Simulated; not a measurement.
# V_Cd in CdS (P6_3mc), charge 0

How does the lattice of CdS (P6_3mc) respond to V_Cd at charge 0, and which states lie at the filling edge? The model is a cell of 72 host atoms with 1 Cd taken out.

Calculated with an electronic-structure code; plane-wave PAW DFT, r2SCAN; relaxation and single points of a defect supercell.

### Step 1. Set-up

The cell holds 71 atoms: 35 Cd and 36 S. Cell: a = 12.492 Å, b = 12.492 Å, c = 13.535 Å, α = 90.0°, β = 90.0°, γ = 120.0°. It derives from CdS (space group P6_3mc). Nearest the centre at fractional (0.444, 0.556, 0.500): S11 at 2.54 Å, S42 at 2.54 Å, S35 at 2.54 Å, S39 at 2.55 Å, Cd40 at 4.15 Å, Cd9 at 4.15 Å, Cd13 at 4.15 Å, Cd44 at 4.15 Å.

Structure file:

```xyz
71
Lattice="12.4917 0.0000 0.0000 -6.2458 10.8181 0.0000 0.0000 0.0000 13.5350" Properties=species:S:1:pos:R:3 pbc="T T T"
Cd    2.0819    1.2020    3.3845
Cd    0.0000    2.4040    0.0007
S     2.0819    1.2020    5.9344
S     0.0000    2.4040    2.5506
Cd    2.0819    1.2020   10.1520
Cd    0.0000    2.4040    6.7682
S     2.0819    1.2020   12.7019
S     0.0000    2.4040    9.3181
Cd    0.0000    4.8080    3.3845
Cd   -2.0819    6.0101    0.0007
S     0.0000    4.8080    5.9344
S    -2.0819    6.0101    2.5506
Cd    0.0000    4.8080   10.1520
Cd   -2.0819    6.0101    6.7682
S     0.0000    4.8080   12.7019
S    -2.0819    6.0101    9.3181
Cd   -2.0819    8.4141    3.3845
Cd   -4.1639    9.6161    0.0007
S    -2.0819    8.4141    5.9344
S    -4.1639    9.6161    2.5506
Cd   -2.0819    8.4141   10.1520
Cd   -4.1639    9.6161    6.7682
S    -2.0819    8.4141   12.7019
S    -4.1639    9.6161    9.3181
Cd    6.2458    1.2020    3.3845
Cd    4.1639    2.4040    0.0007
S     6.2458    1.2020    5.9344
S     4.1639    2.4040    2.5506
Cd    6.2458    1.2020   10.1520
Cd    4.1639    2.4040    6.7682
S     6.2458    1.2020   12.7019
S     4.1639    2.4040    9.3181
Cd    4.1639    4.8080    3.3845
Cd    2.0819    6.0101    0.0007
S     4.1639    4.8080    5.9344
S     2.0819    6.0101    2.5506
Cd    4.1639    4.8080   10.1520
S     4.1639    4.8080   12.7019
S     2.0819    6.0101    9.3181
Cd    2.0819    8.4141    3.3845
Cd    0.0000    9.6161    0.0007
S     2.0819    8.4141    5.9344
S     0.0000    9.6161    2.5506
Cd    2.0819    8.4141   10.1520
Cd    0.0000    9.6161    6.7682
S     2.0819    8.4141   12.7019
S     0.0000    9.6161    9.3181
Cd   10.4097    1.2020    3.3845
Cd    8.3278    2.4040    0.0007
S    10.4097    1.2020    5.9344
S     8.3278    2.4040    2.5506
Cd   10.4097    1.2020   10.1520
Cd    8.3278    2.4040    6.7682
S    10.4097    1.2020   12.7019
S     8.3278    2.4040    9.3181
Cd    8.3278    4.8080    3.3845
Cd    6.2458    6.0101    0.0007
S     8.3278    4.8080    5.9344
S     6.2458    6.0101    2.5506
Cd    8.3278    4.8080   10.1520
Cd    6.2458    6.0101    6.7682
S     8.3278    4.8080   12.7019
S     6.2458    6.0101    9.3181
Cd    6.2458    8.4141    3.3845
Cd    4.1639    9.6161    0.0007
S     6.2458    8.4141    5.9344
S     4.1639    9.6161    2.5506
Cd    6.2458    8.4141   10.1520
Cd    4.1639    9.6161    6.7682
S     6.2458    8.4141   12.7019
S     4.1639    9.6161    9.3181
```

Known beforehand: the electronic dielectric constant, (6.29, 6.29, 6.38), and the static one, (9.82, 9.82, 10.49), computed on the host (DFPT, PBEsol, on the r2SCAN cell), and a cell off the functional's own equilibrium shifts the ionic part.

The cell's shortest repeat is 12.5 Å.

The total moment is held at 2 μB.

### Step 2. Relaxation, r2SCAN

Each atom starts 0.05 Å or so off its site in a random direction: a symmetric start keeps its symmetry, and would miss off-centre moves and Jahn–Teller distortions. Forces are taken at one point at (¼, ¼, ¼). The moment is locked at 2 μB to get this spin state; other moments, where tried, are runs of their own.

File q0_M2.relax/input.yaml:

```yaml
crystal:
  lattice:
    - [4.16389211, -3.0e-08, 0.0]
    - [-2.08194603, 3.60603636, 0.0]
    - [0.0, 0.0, 6.76750658]
  atoms:
    - { symbol: Cd, position: [0.66666667, 0.33333333, 0.50010523] }
    - { symbol: Cd, position: [0.33333333, 0.66666667, 0.00010523] }
    - { symbol: S, position: [0.66666667, 0.33333333, 0.87689477] }
    - { symbol: S, position: [0.33333333, 0.66666667, 0.37689477] }
  supercell: [3, 3, 2]
  defects: [{ vacancy: 37 }]
basis:
  ecutwfc: 500
  xc_grid: 2
hamiltonian:
  xc: r2scan
  pseudopotentials: { kind: paw, paw: { folder: soft_1 } }
kpoints:
  mp_grid: { grid: [1, 1, 1], shift: [0.25, 0.25, 0.25] }
magnetization:
  spin_polarized: true
  initial_magnetization: 2
  spin_locking: { lock_magnetization: hard }
scf:
  occupations: { method: fixed }
  max_iter: 80
output:
  forces: true
  charged_corrections: { epsilon: [6.29, 6.29, 6.38], static_epsilon: [9.82, 9.82, 10.49] }
relax:
  f_tol: 0.02
  max_steps: 80
  random_displacement: { amplitude: 0.05, seed: 6031 }
checkpoint:
  write: "../q0_M2.relax.run"
  compress: false
  write_wavefunctions: true
  write_every: 100000
```

Launch:

```sh
$ dft run input.yaml --threads 6 --pin off --max-ram 37683MiB --backend cuda --events-out ev --progress --plain --runs-dir out
```

Numbers of over 12 decimals in the logs are rounded to 6 here.

The log of the run:

```text
[... repeated set-up lines and file paths are left out, and long positions are rounded to six places ...]
Warning: This run holds its total moment fixed (magnetization.spin_locking.lock_magnetization: hard) and mixes its density by anderson or broyden (scf.mixing.algorithm, typed or taken by auto). [...]
Engine: dft, x86_64-unknown-linux-gnu
Pseudopotentials: kind: paw
Pseudopotential: Cd, paw, valence charge 20, recommended cutoff 500 eV (meta_gga), soft_1/Cd.paw
Pseudopotential: S, paw, valence charge 6, recommended cutoff 500 eV (meta_gga), soft_1/S.paw
Functional definition: r2SCAN
  parameter k0 = 0.174
  parameter k1 = 0.065
  parameter a1 = 4.9479
  exchange = r2scan_x(k0 = k0, k1 = k1, a1 = a1)
  correlation = r2scan_c
device memory: the entry about to start is reckoned to put 13.5 GiB on a device that reports 38.5 GiB free
GPU FFT provider: cuFFT
GPU libraries: cuBLAS 13.8.2, cuFFT 12.4.0, cuSOLVER 12.3.4
Crystal: 71 atoms, lattice volume = 1829.072 Å³
Basis set: ecut = 500 eV, 46549 PW (Γ), exchange–correlation on 192×192×200 points (8 copies of the dense FFT grid, shifted against one another)
Bands: 551, of which v1, the nominal top of the filled ones, is band 458 counted from 1 (457 counted from 0)
Symmetry: 1 space group operations
k-points: 1
Non-local potential: Cd, projectors of the file, l = 0: 3, l = 1: 2, l = 2: 2, l = 3: 1
Non-local potential: S, projectors of the file, l = 0: 2, l = 1: 2, l = 2: 1
PAW form: soft (Blöchl's): semilocal exchange-correlation on the pseudo side does not see the compensation charge
PAW frozen core: Cd, regenerated for the run's functional (the file was generated under x = pbe(κ = 0.804, μ = 0.219515), c = pbe(β = 0.066725))
PAW frozen core: S, regenerated for the run's functional (the file was generated under x = pbe(κ = 0.804, μ = 0.219515), c = pbe(β = 0.066725))
PAW one-centre angular grid: Cd, 590 points (default); XC on 160 Gauss nodes
PAW one-centre angular grid: S, 302 points (default); XC on 160 Gauss nodes
Initial density: superposition of atomic densities (chi_scale 0.1, normalization cell, long waves kept (reshape's long-wave potential 0.19 eV rms))
Starting moments: Σ|m| = 2 μB on 71 of 71 sites
Initial wavefunctions: pseudopotential atomic-orbital guess
GPU buffer pool allocated for 921600 grid points (all kernels)
GPU transforms: local potential and band sums: pruned to the plane-wave sphere, on 96×96×100
Functional: x = r2scan, c = r2scan; τ floored in thin density (d = 2e-4 eV/Å³)
iter 1 solved again at ethr=1.53e-3 eV; its pass at ethr=3.10e-3 eV (dr2=1.40e1 eV) is discarded
SCF iter   1: F=—  HF=-322050.805862 eV  |F-HF|=—  |Δ(HF+E_count)|=         —  Δρ=1.65e-2 (↑1.50e-2 ↓1.65e-2)  dr2=1.40e1  dr2_τ=1.42e-1  dr2_m=1.65e-1  M=2.000 μB ∫|m|=2.113 μB  β_m=1.20  ethr=1.53e-3  ⟨swp⟩=1.0  Hψ=4386  notcnv=0  defer=176
preconditioner: auto → Resta (q_TF=auto, 2.431 Å⁻¹)  ε∞=4.3  [insulator: Δε(μ)=0.105 eV  Ē_g=12.137 eV  n_scr=442 (ndim 8)  ℏωp=21.9 eV  f_vac=0.085  ε∞_Penn≈4.3]
spin=Collinear: Resta preconditioning applied to the charge; magnetization (m = ρ↑ − ρ↓) channel mixes plain (no charge-response kernel on spin).
SCF iter   2: F=—  HF=-322050.762306 eV  |F-HF|=—  |Δ(HF+E_count)|=   4.36e-2  Δρ=1.06e-2 (↑1.06e-2 ↓1.06e-2)  dr2=6.67e0  dr2_τ=1.12e-1  dr2_m=5.83e-3  M=2.000 μB ∫|m|=2.307 μB  β_m=1.20  ethr=1.53e-3  ⟨swp⟩=2.0  Hψ=1503  notcnv=0  defer=181  κ⁻¹=1.0e0(r=1)
SCF iter   3: F=—  HF=-322051.184036 eV  |F-HF|=—  |Δ(HF+E_count)|=   4.22e-1  Δρ=4.70e-3 (↑4.59e-3 ↓4.70e-3)  dr2=1.36e0  dr2_τ=1.13e-2  dr2_m=1.63e-2  M=2.000 μB ∫|m|=2.379 μB  β_m=1.20  ethr=7.28e-4  ⟨swp⟩=3.5  Hψ=1825  notcnv=0  defer=182  κ⁻¹=9.2e-2(r=2)
SCF iter   4: F=—  HF=-322051.348358 eV  |F-HF|=—  |Δ(HF+E_count)|=   1.64e-1  Δρ=3.05e-3 (↑2.60e-3 ↓3.05e-3)  dr2=6.47e-1  dr2_τ=3.37e-3  dr2_m=9.92e-3  M=2.000 μB ∫|m|=2.298 μB  β_m=1.20  ethr=1.48e-4  ⟨swp⟩=2.5  Hψ=1652  notcnv=0  defer=182  κ⁻¹=4.6e-2(r=3)
SCF iter   5: F=—  HF=-322051.423684 eV  |F-HF|=—  |Δ(HF+E_count)|=   7.53e-2  Δρ=3.21e-3 (↑1.82e-3 ↓3.21e-3)  dr2=7.68e-1  dr2_τ=3.84e-3  dr2_m=3.07e-2  M=2.000 μB ∫|m|=2.309 μB  β_m=1.20  ethr=7.06e-5  ⟨swp⟩=2.5  Hψ=1516  notcnv=0  defer=182  κ⁻¹=1.6e-2(r=4)
SCF iter   6: F=—  HF=-322051.441619 eV  |F-HF|=—  |Δ(HF+E_count)|=   1.79e-2  Δρ=2.68e-3 (↑1.70e-3 ↓2.68e-3)  dr2=5.57e-1  dr2_τ=2.17e-3  dr2_m=1.42e-2  M=2.000 μB ∫|m|=2.298 μB  β_m=1.20  ethr=7.06e-5  ⟨swp⟩=2.0  Hψ=1505  notcnv=0  defer=182  κ⁻¹=3.9e-3(r=5)
SCF iter   7: F=—  HF=-322051.440107 eV  |F-HF|=—  |Δ(HF+E_count)|=   1.51e-3  Δρ=1.26e-3 (↑1.26e-3 ↓1.16e-3)  dr2=1.14e-1  dr2_τ=6.00e-4  dr2_m=1.41e-3  M=2.000 μB ∫|m|=2.280 μB  β_m=1.20  ethr=6.09e-5  ⟨swp⟩=2.0  Hψ=1500  notcnv=0  defer=182  κ⁻¹=2.3e-3(r=6)
SCF iter   8: F=—  HF=-322051.456706 eV  |F-HF|=—  |Δ(HF+E_count)|=   1.66e-2  Δρ=1.70e-3 (↑4.96e-4 ↓1.70e-3)  dr2=1.85e-1  dr2_τ=1.17e-3  dr2_m=1.18e-2  M=2.000 μB ∫|m|=2.305 μB  β_m=1.20  ethr=1.24e-5  ⟨swp⟩=2.5  Hψ=1651  notcnv=0  defer=182  κ⁻¹=1.5e-3(r=7)
SCF iter   9: F=—  HF=-322051.464086 eV  |F-HF|=—  |Δ(HF+E_count)|=   7.38e-3  Δρ=1.00e-3 (↑3.95e-4 ↓1.00e-3)  dr2=6.41e-2  dr2_τ=4.46e-4  dr2_m=3.58e-3  M=2.000 μB ∫|m|=2.292 μB  β_m=1.20  ethr=1.24e-5  ⟨swp⟩=2.0  Hψ=1499  notcnv=0  defer=182  κ⁻¹=8.2e-4(r=8)
SCF iter  10: F=—  HF=-322051.474288 eV  |F-HF|=—  |Δ(HF+E_count)|=   1.02e-2  Δρ=1.14e-3 (↑3.59e-4 ↓1.14e-3)  dr2=8.20e-2  dr2_τ=5.17e-4  dr2_m=4.87e-3  M=2.000 μB ∫|m|=2.293 μB  β_m=1.20  ethr=7.00e-6  ⟨swp⟩=2.5  Hψ=1504  notcnv=0  defer=182  κ⁻¹=1.8e-4(r=8)
SCF iter  11: F=—  HF=-322051.481326 eV  |F-HF|=—  |Δ(HF+E_count)|=   7.04e-3  Δρ=7.54e-4 (↑3.01e-4 ↓7.54e-4)  dr2=3.50e-2  dr2_τ=2.59e-4  dr2_m=2.21e-3  M=2.000 μB ∫|m|=2.295 μB  β_m=1.20  ethr=7.00e-6  ⟨swp⟩=2.5  Hψ=1788  notcnv=0  defer=182  κ⁻¹=3.1e-4(r=8)
SCF iter  12: F=—  HF=-322051.455659 eV  |F-HF|=—  |Δ(HF+E_count)|=   2.57e-2  Δρ=6.62e-4 (↑2.03e-4 ↓6.62e-4)  dr2=2.74e-2  dr2_τ=1.92e-4  dr2_m=1.69e-3  M=2.000 μB ∫|m|=2.292 μB  β_m=1.20  ethr=3.82e-6  ⟨swp⟩=2.0  Hψ=1656  notcnv=0  defer=182  κ⁻¹=2.7e-4(r=8)
SCF iter  13: F=—  HF=-322051.464278 eV  |F-HF|=—  |Δ(HF+E_count)|=   8.62e-3  Δρ=1.93e-4 (↑1.29e-4 ↓1.93e-4)  dr2=2.13e-3  dr2_τ=1.85e-5  dr2_m=9.73e-5  M=2.000 μB ∫|m|=2.289 μB  β_m=1.20  ethr=2.99e-6  ⟨swp⟩=2.5  Hψ=1501  notcnv=0  defer=182  κ⁻¹=1.8e-4(r=8)
SCF iter  14: F=—  HF=-322051.464278 eV  |F-HF|=—  |Δ(HF+E_count)|=   2.06e-7  Δρ=1.32e-4 (↑7.25e-5 ↓1.32e-4)  dr2=1.09e-3  dr2_τ=7.43e-6  dr2_m=5.26e-5  M=2.000 μB ∫|m|=2.290 μB  β_m=1.20  ethr=2.33e-7  ⟨swp⟩=2.0  Hψ=1579  notcnv=0  defer=176  κ⁻¹=7.2e-5(r=8)
[...]
SCF iter   8: F=—  HF=-322052.112930 eV  |F-HF|=—  |Δ(HF+E_count)|=   3.59e-7  Δρ=1.67e-5 (↑1.15e-5 ↓1.67e-5)  dr2=1.93e-5  dr2_τ=1.46e-7  dr2_m=5.96e-7  M=2.000 μB ∫|m|=2.292 μB  β_m=1.20  ethr=2.51e-9  ⟨swp⟩=2.0  Hψ=1213  notcnv=0  defer=176  κ⁻¹=3.1e-5(r=7)
SCF iter   9: F=—  HF=-322052.112933 eV  |F-HF|=—  |Δ(HF+E_count)|=   3.41e-6  Δρ=1.52e-5 (↑3.76e-6 ↓1.52e-5)  dr2=1.44e-5  dr2_τ=1.02e-7  dr2_m=9.78e-7  M=2.000 μB ∫|m|=2.292 μB  β_m=1.20  ethr=2.11e-9  ⟨swp⟩=2.5  Hψ=1558  notcnv=0  defer=176  κ⁻¹=5.1e-6(r=8)
SCF iter  10: F=—  HF=-322052.112933 eV  |F-HF|=—  |Δ(HF+E_count)|=   3.02e-7  Δρ=8.28e-6 (↑2.87e-6 ↓8.28e-6)  dr2=4.46e-6  dr2_τ=3.02e-8  dr2_m=2.70e-7  M=2.000 μB ∫|m|=2.292 μB  β_m=1.20  ethr=1.57e-9  ⟨swp⟩=2.0  Hψ=1496  notcnv=0  defer=176  κ⁻¹=4.6e-6(r=8)
SCF iter  11: F=—  HF=-322052.112933 eV  |F-HF|=—  |Δ(HF+E_count)|=   6.09e-8  Δρ=2.65e-6 (↑1.83e-6 ↓2.65e-6)  dr2=3.23e-7  dr2_τ=4.15e-9  dr2_m=1.98e-8  M=2.000 μB ∫|m|=2.292 μB  β_m=1.20  ethr=4.87e-10  ⟨swp⟩=2.5  Hψ=1526  notcnv=0  defer=176  κ⁻¹=3.2e-6(r=8)
SCF iter  12: F=—  HF=-322052.112933 eV  |F-HF|=—  |Δ(HF+E_count)|=   6.90e-8  Δρ=2.64e-6 (↑1.66e-6 ↓2.64e-6)  dr2=3.93e-7  dr2_τ=3.87e-9  dr2_m=1.73e-8  M=2.000 μB ∫|m|=2.292 μB  β_m=1.20  ethr=3.52e-11  ⟨swp⟩=2.5  Hψ=1528  notcnv=0  defer=176  κ⁻¹=3.2e-6(r=8)
SCF iter  13: F=—  HF=-322052.112933 eV  |F-HF|=—  |Δ(HF+E_count)|=   2.76e-8  Δρ=1.37e-6 (↑8.97e-7 ↓1.37e-6)  dr2=8.58e-8  dr2_τ=1.30e-9  dr2_m=6.53e-9  M=2.000 μB ∫|m|=2.292 μB  β_m=1.20  ethr=1.09e-11  ⟨swp⟩=2.0  Hψ=3255  notcnv=0  κ⁻¹=2.8e-5(r=8)
SCF iter  14: F=—  HF=-322052.112933 eV  |F-HF|=—  |Δ(HF+E_count)|=   1.86e-8  Δρ=8.59e-7 (↑5.76e-7 ↓8.59e-7)  dr2=4.08e-8  dr2_τ=3.96e-10  dr2_m=1.69e-9  M=2.000 μB ∫|m|=2.292 μB  β_m=1.20  ethr=9.36e-12  ⟨swp⟩=3.0  Hψ=2628  notcnv=0  κ⁻¹=6.1e-5(r=8)
SCF iter  15: F=—  HF=-322052.112933 eV  |F-HF|=—  |Δ(HF+E_count)|=   3.03e-9  Δρ=5.94e-7 (↑4.18e-7 ↓5.94e-7)  dr2=1.74e-8  dr2_τ=2.21e-10  dr2_m=9.41e-10  M=2.000 μB ∫|m|=2.292 μB  β_m=1.20  ethr=4.45e-12  ⟨swp⟩=3.0  Hψ=2612  notcnv=0  κ⁻¹=5.0e-5(r=8)
SCF iter  16: F=-322052.112933 eV  HF=-322052.112933 eV  |F-HF|=2.44e-9  |Δ(HF+E_count)|=   5.53e-9  Δρ=2.88e-7 (↑1.34e-7 ↓2.88e-7)  dr2=5.68e-9  dr2_τ=3.79e-11  dr2_m=3.21e-10  M=2.000 μB ∫|m|=2.292 μB  ethr=1.90e-12  ⟨swp⟩=3.0  Hψ=2596  notcnv=0
SCF 6 converged in 16 iterations: F = -322052.112933 eV  dr2 = 5.68e-9
relax step   6: F+E_penalty+E_count = -322052.11293325 eV  Δ(F+E_penalty+E_count) = -4.204e-4 eV  max|allowed force component| = 7.598e-3 eV/Å  Δτ_max = 0.0142 Å  (16 SCF iters, accepted)
NSCF: frozen V_eff on 1 k-points
the band table was solved once a step of the walk had ended and its energy, with any forces and stress, was formed, with the checks that follow a solve (5466 applications of the Hamiltonian). They found nothing against the state; [...]
iter 1 solved again at ethr=1.00e-12 eV; its pass at ethr=3.10e-3 eV (dr2=5.69e-9 eV) is discarded
SCF iter   1: F=—  HF=-322052.112933 eV  |F-HF|=—  |Δ(HF+E_count)|=         —  Δρ=2.88e-7 (↑1.33e-7 ↓2.88e-7)  dr2=5.68e-9  dr2_τ=3.78e-11  dr2_m=3.19e-10  M=2.000 μB ∫|m|=2.292 μB  β_m=1.20  ethr=1.00e-12  ⟨swp⟩=2.0  Hψ=3976  notcnv=0
SCF iter   2: F=-322052.112933 eV  HF=-322052.112933 eV  |F-HF|=2.74e-9  |Δ(HF+E_count)|=  9.90e-10  Δρ=1.96e-7 (↑1.22e-7 ↓1.96e-7)  dr2=4.84e-9  dr2_τ=8.15e-12  dr2_m=4.57e-11  M=2.000 μB ∫|m|=2.292 μB  ethr=1.00e-12  ⟨swp⟩=3.0  Hψ=1719  notcnv=0
SCF 7 converged in 2 iterations: F = -322052.112933 eV  dr2 = 4.84e-9
NSCF: frozen V_eff on 1 k-points
the band table was solved once a step of the walk had ended and its energy, with any forces and stress, was formed, with the checks that follow a solve (3932 applications of the Hamiltonian). They found nothing against the state; [...]
SCF converged after 2 iterations
Stability not checked: this state was not tested for a lower state beside it, because the mixer in use, unlike msr1, does not test its closes by its own steps (another_mixer; see scf.mixing.algorithm and scf.lower_state_search)
Magnetization: 2.0000 μB (459.0000 up, 457.0000 down)
Absolute magnetization: 2.2947 μB (∫|ρ↑−ρ↓|, with the PAW one-centre terms)
Spin contamination: 0.0093 ħ² per cell (⟨S²⟩ above its minimum at these occupations)
Per-site moments (μB) at R_I (Å): [(0.00071408, 1.050401), (0.00105863, 1.050151), (0.00918907, 1.047433), [... 68 left out ...]
Free energy (F): -322052.112933 eV
Harris-Foulkes:  -322052.112933 eV  (|F-HF|=2.74e-9)
Internal energy: -322052.112933 eV  (E = F + TS)
E sigma→0 (E₀):  -322052.112933 eV
Fermi energy:    5.877034 (↑ 5.836998, ↓ 5.877034) eV
--- Per-component energies (eV) ---
  E_band       = -19144.705385
  E_kinetic    = 19190.103155
  E_local      = -145534.423334  (includes V_loc(G=0)·N_el)
  E_nonlocal   = 5488.518051
  E_hartree    = 66226.490868
  E_xc         = -8210.178714
  E_vxc        = -10769.838690  (∫ρ·V_xc dr)
  E_paw        = -166478.885517  (= ΣΔE_a)
  E_vpaw       = -20644.160946  (= ΣTr[D̂ρ^β])
  E_aug_tail   = 0.000344  (compensation charges beyond the density's cutoff)
  E_vtau       = 672.115912  (kinetic-family band-sum trace: ∫τ·v_τ [+ j·A + Jᵃ·Aᵃ] dr)
  E_ewald      = -92710.019418
  E_core_change = -23.718368  (= ΣΔE_core)
  E_smearing   = -0.000000  (= −TS)
  E_closure    = -0.000000  (closes the sum)
  Σ components = -322052.112933   (vs F -322052.112933, Δ=0.00e0)
--- Forces (eV/Å), atoms counted from 1 ---
  atom   1  Cd     0.00387958     0.00099963     0.00124052
  atom   2  Cd     0.00119152    -0.00005291    -0.00054571
  [... 6 atoms left out ...]
  atom   9  Cd    -0.00154840    -0.00349388     0.00079424
  [... 1 atom left out ...]
  atom  11  S     -0.00020350    -0.00122159     0.00116457
  [... 1 atom left out ...]
  atom  13  Cd    -0.00660301    -0.00073633    -0.00159906
  [... 19 atoms left out ...]
  atom  33  Cd    -0.00186466     0.00381161    -0.00184937
  [... 1 atom left out ...]
  atom  35  S      0.00011533    -0.00116082    -0.00108397
  [... 1 atom left out ...]
  atom  37  Cd     0.00385619    -0.00539938    -0.00171013
  [... 1 atom left out ...]
  atom  39  S     -0.00002992     0.00057834     0.00068069
  atom  40  Cd    -0.00000014     0.00439809     0.00363577
  [... 1 atom left out ...]
  atom  42  S      0.00206855     0.00002312    -0.00026397
  [... 1 atom left out ...]
  atom  44  Cd    -0.00005286     0.00761908    -0.00567622
  [... 27 atoms left out ...]
  max |Σ_I F_I| component: 3.22e-2 eV/Å
--- Band table (eV) ---
  k-point 0 ↑: bands = ["-98.0052", "-98.0052", "-98.0050", "-98.0032", [... 543 left out ...] "13.5464", "13.5695", "13.5775", "13.6051"]
  k-point 0 ↓: bands = ["-98.0028", "-98.0025", "-98.0024", "-98.0000", [... 543 left out ...] "13.5608", "13.5817", "13.5901", "13.6202"]
--- Relaxed structure (6 steps of the walk, 6 accepted, 0 SCFs on fresh bases) ---
  F+E_penalty+E_count = -322052.11293325 eV   max|allowed force component| = 7.598e-3 eV/Å
  atoms:
    - { symbol: Cd, position: [0.221451, 0.110372, 0.249556] }
    - { symbol: Cd, position: [0.110344, 0.223368, -0.000460] }
    [... 6 atoms left out ...]
    - { symbol: Cd, position: [0.222769, 0.443481, 0.257376] }
    [... 1 atom left out ...]
    - { symbol: S, position: [0.228598, 0.448248, 0.442510] }
    [... 1 atom left out ...]
    - { symbol: Cd, position: [0.224600, 0.445186, 0.744518] }
    [... 19 atoms left out ...]
    - { symbol: Cd, position: [0.553492, 0.443781, 0.253459] }
    [... 1 atom left out ...]
    - { symbol: S, position: [0.555268, 0.443706, 0.439781] }
    [... 1 atom left out ...]
    - { symbol: Cd, position: [0.554739, 0.445766, 0.745135] }
    [... 1 atom left out ...]
    - { symbol: S, position: [0.444843, 0.556342, 0.683372] }
    - { symbol: Cd, position: [0.553272, 0.772084, 0.256746] }
    [... 1 atom left out ...]
    - { symbol: S, position: [0.550895, 0.770291, 0.442855] }
    [... 1 atom left out ...]
    - { symbol: Cd, position: [0.554765, 0.775133, 0.746481] }
    [... 27 atoms left out ...]
```

Elapsed: 45 s, on 1 × NVIDIA H100 80GB HBM3 with 6 threads of AMD EPYC 7R13 (Zen 3), shared host; peak memory 4.7 GiB.

The steps of the relaxation:

```
step  energy less that of the first step (eV)  largest force component (eV/Å)
   1                                   0.0000                          0.5761
   2                                  -0.5943                          0.1948
   3                                  -0.6372                          0.0567
   4                                  -0.6462                          0.0220
   5                                  -0.6481                          0.0125
   6                                  -0.6485                          0.0076
```

The atoms that moved most (Å, from the sites as typed, ahead of the random displacement, the mean shift of all atoms taken out):

| atom | dx | dy | dz | length |
| --- | --- | --- | --- | --- |
| Cd40 | 0.013 | -0.057 | 0.092 | 0.109 |
| Cd9 | 0.019 | -0.006 | 0.100 | 0.102 |
| S42 | -0.005 | -0.076 | 0.061 | 0.098 |
| S11 | 0.062 | 0.046 | 0.056 | 0.095 |
| Cd13 | 0.031 | 0.013 | -0.074 | 0.081 |
| Cd6 | -0.005 | 0.067 | -0.031 | 0.074 |
| Cd37 | -0.012 | 0.019 | -0.066 | 0.069 |
| S39 | 0.006 | 0.013 | -0.068 | 0.069 |

The largest force component ends at 0.0076 eV/Å, within the tolerance of 0.02 eV/Å. The energy fell by 0.65 eV, counted from the randomly displaced start.

The atoms nearest to the centre after the run:

| atom | distance (Å) |
| --- | --- |
| S42 | 2.449 |
| S11 | 2.462 |
| S39 | 2.481 |
| S35 | 2.543 |
| Cd40 | 4.041 |
| Cd9 | 4.067 |
| Cd13 | 4.075 |
| Cd37 | 4.083 |
| Cd44 | 4.095 |
| Cd33 | 4.105 |
| Cd45 | 4.109 |
| Cd69 | 4.110 |
| Cd6 | 4.116 |
| Cd14 | 4.118 |
| Cd61 | 4.125 |
| Cd30 | 4.136 |

(Continued in part 2 of 2.)

[Logs are printed without paths, hosts, clocks, repeated set-up lines and the standing remarks that a program may print on its own settings, such as how far it seeks lower states.]

[Hosts, paths, dates, database ids (printed as entryN), source tags and the programs' standing remarks are cut or masked in the printed files.]

[A defect's name tells the site on which it was built; relaxed atoms can leave that site.]

[For some hosts the program warned that the k-mesh of the response run may be too coarse for force constants and the static dielectric constant; such warnings are not shown here.]
